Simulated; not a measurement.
# The substitutional impurity Sb_Al in Al2O3 (R-3c) at charge 0, part 2 of 2

Aim: the structure, spin and electronic states of Sb_Al in Al2O3 (R-3c) with charge 0. The model is a cell of 80 host atoms with 1 Al taken out and 1 Sb put in.

Plane-wave PAW DFT, PBEsol; relaxation and single points of a defect supercell.

So far: The starting structure; Relaxing the atoms, PBEsol.

## Step 3: Single point

Level of this step: plane-wave PAW DFT, PBEsol; single point of a neutral defect supercell on the structure relaxed with PBEsol; PAW set soft_1.

Defect states can disperse in a cell of this size, so the energy is taken again at a 2×2×2 shifted mesh, on the relaxed structure. This run also reports how far each state near the gap is spread.

The sampling is now a 2×2×2 shifted mesh.

Contents of q0.point/input.yaml:

```yaml
crystal:
  checkpoint: "../q0.relax.run"
  host: checkpoint
basis:
  ecutwfc: 420
  xc_grid: 2
hamiltonian:
  xc: pbesol
  pseudopotentials: { kind: paw, paw: { folder: soft_1 }, xc_functional: pbe }
kpoints:
  mp_grid: { grid: [2, 2, 2], shift: [0.5, 0.5, 0.5] }
scf:
  occupations: { method: fermi_dirac, width: 0.01 }
  max_iter: 60
output:
  forces: true
  eigenvalues: true
  charged_corrections:
    epsilon: [3.29, 3.29, 3.26]
    static_epsilon: [9.66, 9.66, 11.75]
    defect_position: [0.426023, 0.426023, 0.426023]
  eigenstates: { localisation: true }
  populations: true
  band_densities: [{ bands: [v1, v1] }, { bands: [c1, c1] }]
  write_density: true
  write_potential: true
  volumetric_format: npy
  elf: true
checkpoint:
  read: "../q0.relax.run"
  write: "../q0.point.run"
  compress: false
  write_wavefunctions: false
  write_every: 100000
```

The run is started by

```console
$ dft run input.yaml --threads 4 --pin off --max-ram 7536MiB --backend cpu --events-out ev --progress --plain --runs-dir out
```

Numbers of over 12 decimals in the logs are rounded to 6 here.

Log:

```text
[...]
Warning: the atoms were moved onto the symmetric positions of the space group found under crystal.symmetry.tolerance 1.0e-5 (fractional; [...]
Warning: checkpoint.read: the run can stay near the saved state's solution: 28 site(s) moved relative to the saved geometry (max |Δs| = 4.026e-6 fractional); [...]
crystal.checkpoint: the structure is that of <dir>, a `relax` run, at its step 6: its result, under pbesol at a charge of 0 e; 80 atoms read, 0 with a starting moment; crystal.structure_sha256 for this input is
[...]
Crystal: 80 atoms, lattice volume = 684.717 Å³
Basis set: ecut = 420 eV, 13355 PW (Γ), exchange–correlation on 144×144×144 points (8 copies of the dense FFT grid, shifted against one another)
Bands: 278, of which v1, the nominal top of the filled ones, is band 198 counted from 1 (197 counted from 0)
Symmetry: 3 space group operations
[...]
k-points: 2 of 8 (time reversal used)
[...]
iter 1 solved again at ethr=3.75e-7 eV; its pass at ethr=3.10e-3 eV (dr2=1.49e-3 eV) is discarded
[...]
SCF iter   6: F=-49706.764006 eV  HF=-49706.764006 eV  |F-HF|=2.62e-8  |Δ(HF+E_count)|=   3.01e-8  Δρ=3.46e-6  dr2=6.79e-8  ethr=2.53e-11  ⟨swp⟩=14.0  Hψ=4371  notcnv=0
SCF 1 converged in 6 iterations: F = -49706.764006 eV  dr2 = 6.79e-8
[...]
SCF converged after 6 iterations
Free energy (F): -49706.764006 eV
[...]
Internal energy: -49706.764006 eV  (E = F + TS)
E sigma→0 (E₀):  -49706.764006 eV
Fermi energy:    12.311004 eV
[...]
--- Forces (eV/Å), atoms counted from 1 ---
  atom   1  Al     0.00000000     0.00000000     0.01899890
  atom   2  Sb    -0.00000000    -0.00000000    -0.01870569
  [... 15 atoms left out ...]
  atom  18  O     -0.00099073    -0.01403349    -0.02328173
  [... 1 atom left out ...]
  atom  20  O      0.00395002    -0.02592940     0.03732069
  [... 4 atoms left out ...]
  atom  25  O     -0.01165800     0.00787474    -0.02328173
  atom  26  O     -0.02443053     0.00954388     0.03732069
  [... 20 atoms left out ...]
  atom  47  O      0.01264873     0.00615875    -0.02328173
  [... 1 atom left out ...]
  atom  49  O      0.02048051     0.01638552     0.03732069
  [... 3 atoms left out ...]
  atom  53  Al    -0.01473047     0.01041411     0.00987939
  [... 9 atoms left out ...]
  atom  63  Al    -0.00165365    -0.01796401     0.00987939
  [... 17 atoms left out ...]
  max |Σ_I F_I| component: 7.48e-5 eV/Å
--- Band table (eV) ---
[...]
--- Löwdin populations: 80 sites ---
  site symbol       q [e]
     0     Al      1.7743
     1     Sb     13.3886
  [... 15 atoms left out ...]
    17      O      6.7697
  [... 1 atom left out ...]
    19      O      6.7915
  [... 4 atoms left out ...]
    24      O      6.7697
    25      O      6.7915
  [... 20 atoms left out ...]
    46      O      6.7697
  [... 1 atom left out ...]
    48      O      6.7915
  [... 3 atoms left out ...]
    52     Al      1.7666
  [... 9 atoms left out ...]
    62     Al      1.7666
  [... 17 atoms left out ...]
  spilling = 0.007814 (of n_electrons = 396.000000)
--- Band densities, each state counted as filled ---
  window                                       electrons  max residual (eV)  cut levels
  bands: [v1, v1]                               2.000000             2.6e-9           0
  bands: [c1, c1]                               2.000000             2.8e-4           0
```

The job ended after 32 s (4 threads of Arm Neoverse V2, shared host; peak memory 2.1 GiB; 2 min of CPU time).

The column dr2 measures how far the density is from self-consistency, as an energy; F and HF (Harris–Foulkes) agree once it is small.

Under PBEsol at a 2×2×2 shifted mesh the largest force component on this structure is 0.05 eV/Å.

States next to the filling edge at the first k-point, on the run's own zero (eigenstates.tsv). The participation number counts the atoms that a state is spread over, of 80; bands count from 0.

```csv
spin,band,energy (eV),occupation,participation,largest share on,share
both,192,7.604,2.00,35.2,O35,0.06
both,193,7.672,2.00,39.1,O76,0.05
both,194,7.708,2.00,37.5,O40,0.06
both,195,7.861,2.00,26.6,O76,0.09
both,196,7.866,2.00,25.5,O76,0.09
both,197,10.506,2.00,6.6,Sb2,0.27
both,198,13.968,0.00,8.6,Sb2,0.31
both,199,14.505,0.00,51.1,Sb2,0.09
both,200,15.130,0.00,7.0,Sb2,0.33
both,201,15.134,0.00,7.0,Sb2,0.33
both,202,15.872,0.00,76.6,Sb2,0.02
```

Under PBEsol at the first k-point of a 2×2×2 shifted mesh, the highest filled state is spread over 7 of 80 atoms, and the lowest empty one, 3.46 eV above it, is spread over 9 of 80 atoms.

Valence electrons by atom (Löwdin), nearest atoms first, with the excess over far atoms of the same element, which can also hold differences between inequivalent host sites (the log counts sites from 0):

```csv
atom,distance from the centre (Å),electrons,excess
Sb2,0.30,13.389,-
O47,2.06,6.770,-0.005
O18,2.06,6.770,-0.005
O25,2.06,6.770,-0.005
O49,2.20,6.791,0.017
O26,2.20,6.791,0.017
O20,2.20,6.791,0.017
Al1,2.63,1.774,0.031
```

Smooth density of the highest filled band in the ac plane at fractional y = 0.426, through the centre, with atoms of Sb and O and Al within 0.45 Å of it.

Ten even steps from '_' (-0.15 Å⁻³) to '@' (0.25 Å⁻³), each cell a mean:
```
----------------------------------------------------------
----------------------------------------------------------
----------------------------------------------------------
----------------------------------------------------------
------========--------------------------------------------
------====++++==------------------------------------------
--------==++**==------------------------------------------
------------==++##++==------------------------------------
--------------**@@##==------------------------------------
--------------==============------------------------------
------------------====++++++====--------------------------
----------------====++++**##**++==------------------------
------------------==++==..::****====----------------------
--------------------====..__==**++==----------------------
--------------------====++==++##**==----------------------
----------------------====++****++====--------------------
----------------------------==========--------------------
--------------------------======--------------------------
----------------------------==++==------------------------
----------------------------======------------------------
----------------------------======------------------------
------------------------------====------------------------
----------------------------------------------------------
----------------------------------------------------------
```
Columns run along a (10.3 Å), rows up along c (10.3 Å). Atoms in or near the plane, at fractional coordinates: Sb at (0.44, 0.44), O at (0.03, 0.22), O at (0.28, 0.13), Al at (0.42, 0.93), O at (0.02, 0.72), O at (0.24, 0.66), Al at (0.93, 0.43), O at (0.53, 0.21), O at (0.77, 0.13), Al at (0.92, 0.93), O at (0.53, 0.72), O at (0.78, 0.62).

Smooth density of the lowest empty band in the ac plane at fractional y = 0.426, through the centre, with atoms of Sb and O and Al within 0.45 Å of it.

Values in Å⁻³, 13 rows by 16 columns, each cell a mean:
```
0.00 0.00 0.00 0.00 0.00 0.00 0.00 0.00 0.00 0.00 0.00 0.00 0.00 0.00 0.00 0.00
0.00 0.00 0.00 0.00 0.00 0.00 0.00 0.00 0.00 0.00 0.00 0.00 0.00 0.00 0.00 0.00
0.00 0.00 0.00 0.00 0.00 0.00 0.00 0.00 0.00 0.00 0.00 0.00 0.00 0.00 0.00 0.00
0.00 0.00 0.01 0.01 0.01 0.00 0.00 0.01 0.01 0.00 0.00 0.00 0.00 0.00 0.00 0.00
0.00 0.00 0.00 0.01 0.01 0.00 0.02 0.01 0.02 0.00 0.00 0.00 0.00 0.00 0.00 0.00
0.00 0.00 0.00 0.00 0.02 0.01 0.04 0.11 0.06 0.01 0.00 0.00 0.00 0.00 0.00 0.00
0.00 0.00 0.00 0.00 0.03 0.11 0.04 0.12 0.16 0.06 0.01 0.00 0.00 0.00 0.00 0.00
0.00 0.00 0.00 0.00 0.01 0.11 0.22 0.11 0.04 0.07 0.02 0.00 0.00 0.00 0.00 0.00
0.00 0.00 0.00 0.00 0.00 0.01 0.09 0.12 0.03 0.01 0.01 0.00 0.00 0.00 0.00 0.00
0.00 0.00 0.00 0.00 0.00 0.00 0.00 0.03 0.03 0.00 0.00 0.00 0.00 0.00 0.00 0.00
0.00 0.00 0.00 0.00 0.00 0.00 0.00 0.01 0.04 0.01 0.00 0.00 0.00 0.00 0.00 0.00
0.00 0.00 0.00 0.00 0.00 0.00 0.00 0.00 0.01 0.01 0.00 0.00 0.00 0.00 0.00 0.00
0.00 0.00 0.00 0.00 0.00 0.00 0.00 0.00 0.00 0.01 0.00 0.00 0.00 0.00 0.00 0.00
```
Columns run along a (10.3 Å), rows up along c (10.3 Å). Atoms in or near the plane, at fractional coordinates: Sb at (0.44, 0.44), O at (0.03, 0.22), O at (0.28, 0.13), Al at (0.42, 0.93), O at (0.02, 0.72), O at (0.24, 0.66), Al at (0.93, 0.43), O at (0.53, 0.21), O at (0.77, 0.13), Al at (0.92, 0.93), O at (0.53, 0.72), O at (0.78, 0.62).

ELF in the ac plane at fractional y = 0.426, through the centre, with atoms of Sb and O and Al within 0.45 Å of it. It is the smooth field of the valence electrons, not physical close to the nuclei.

Values, 13 rows by 16 columns, each cell a mean:
```
0.28 0.18 0.15 0.55 0.47 0.19 0.04 0.06 0.26 0.16 0.16 0.54 0.44 0.17 0.04 0.06
0.11 0.16 0.09 0.36 0.70 0.41 0.11 0.06 0.12 0.18 0.11 0.43 0.74 0.40 0.10 0.07
0.41 0.08 0.21 0.40 0.29 0.18 0.29 0.61 0.37 0.08 0.06 0.16 0.28 0.20 0.30 0.65
0.77 0.41 0.39 0.80 0.77 0.36 0.38 0.78 0.76 0.44 0.16 0.64 0.73 0.36 0.37 0.77
0.77 0.72 0.23 0.61 0.76 0.66 0.17 0.45 0.78 0.75 0.23 0.58 0.77 0.76 0.30 0.41
0.14 0.22 0.11 0.11 0.30 0.34 0.29 0.26 0.20 0.27 0.13 0.13 0.50 0.78 0.60 0.09
0.17 0.07 0.18 0.38 0.19 0.28 0.19 0.31 0.38 0.08 0.18 0.35 0.20 0.20 0.20 0.09
0.20 0.21 0.14 0.61 0.63 0.27 0.23 0.11 0.34 0.23 0.15 0.62 0.66 0.32 0.06 0.03
0.16 0.09 0.07 0.21 0.54 0.29 0.18 0.30 0.36 0.26 0.08 0.24 0.58 0.35 0.19 0.35
0.69 0.23 0.10 0.41 0.42 0.16 0.40 0.70 0.57 0.21 0.12 0.43 0.41 0.16 0.39 0.76
0.79 0.69 0.20 0.68 0.81 0.66 0.27 0.71 0.77 0.67 0.20 0.69 0.80 0.66 0.25 0.67
0.47 0.57 0.21 0.30 0.71 0.79 0.48 0.17 0.56 0.65 0.24 0.31 0.72 0.80 0.48 0.13
0.07 0.06 0.10 0.16 0.19 0.49 0.49 0.11 0.07 0.08 0.09 0.13 0.20 0.51 0.46 0.11
```
Columns run along a (10.3 Å), rows up along c (10.3 Å). Atoms in or near the plane, at fractional coordinates: Sb at (0.44, 0.44), O at (0.03, 0.22), O at (0.28, 0.13), Al at (0.42, 0.93), O at (0.02, 0.72), O at (0.24, 0.66), Al at (0.93, 0.43), O at (0.53, 0.21), O at (0.77, 0.13), Al at (0.92, 0.93), O at (0.53, 0.72), O at (0.78, 0.62).

From the caveats of place-levels on the PBEsol run of this state at a 2×2×2 shifted mesh, each cut to its opening words:

- charge 0: its alignment with the host at atomic sites is doubtful: the mean over the far sites moves by -0.0868 eV from their farther parts to their nearer, more than [...]
- charge 0: its displacements don't fall off away from the defect: farther atoms stand 0.02 Å off the host's places

## Step 4: Summary of results

```json
{"charge": "0", "total moment": "none, the run has no spin polarisation", "energy gained in the first finished relaxation of this state as set up": "6.94 eV, from the randomly displaced start", "largest displacement from the ideal sites": "0.37 Å", "neighbours of Sb2": "O 2.10, O 2.10, O 2.10, O 2.27, O 2.27, O 2.27 Å", "move of Sb2 off its site": "0.30 Å", "highest filled state at the first k-point": "spread over 7 of 80 atoms", "lowest empty state at the first k-point": "3.46 eV above it, spread over 9 of 80 atoms"}
```

At charge 0 the cell relaxes by 6.94 eV from its start (a figure that depends in part on that start) in its first finished relaxation; after the last one (PBEsol) atoms stand up to 0.37 Å from the ideal sites; at the first k-point the highest filled state is spread over 7 of 80 atoms and the lowest empty one lies 3.46 eV above it. place-levels (PBEsol) holds charge 0 at 0 μB, and puts (+1/0) at 2.83 eV (no change of the lowest state) and (0/−1) at 5.74 eV above the valence top, with a gap of 6.04 eV. The energy fell by 6.937 eV from the randomly displaced start; against the sites as typed, O20 ends farthest off, by 0.37 Å, once the mean shift is taken out. Keep in mind: PBEsol makes the gap too small and tends to spread out bound carriers; spin–orbit coupling, which can matter with heavy atoms, is left out.

[Logs are printed without paths, hosts, clocks, repeated set-up lines and the standing remarks that a program may print on its own settings, such as how far it seeks lower states.]

[Hosts, paths, dates, database ids (printed as entryN), source tags and the programs' standing remarks are cut or masked in the printed files.]

[A defect's name tells the site on which it was built; relaxed atoms can leave that site.]

[For some hosts the program warned that the k-mesh of the response run may be too coarse for force constants and the static dielectric constant; such warnings are not shown here.]
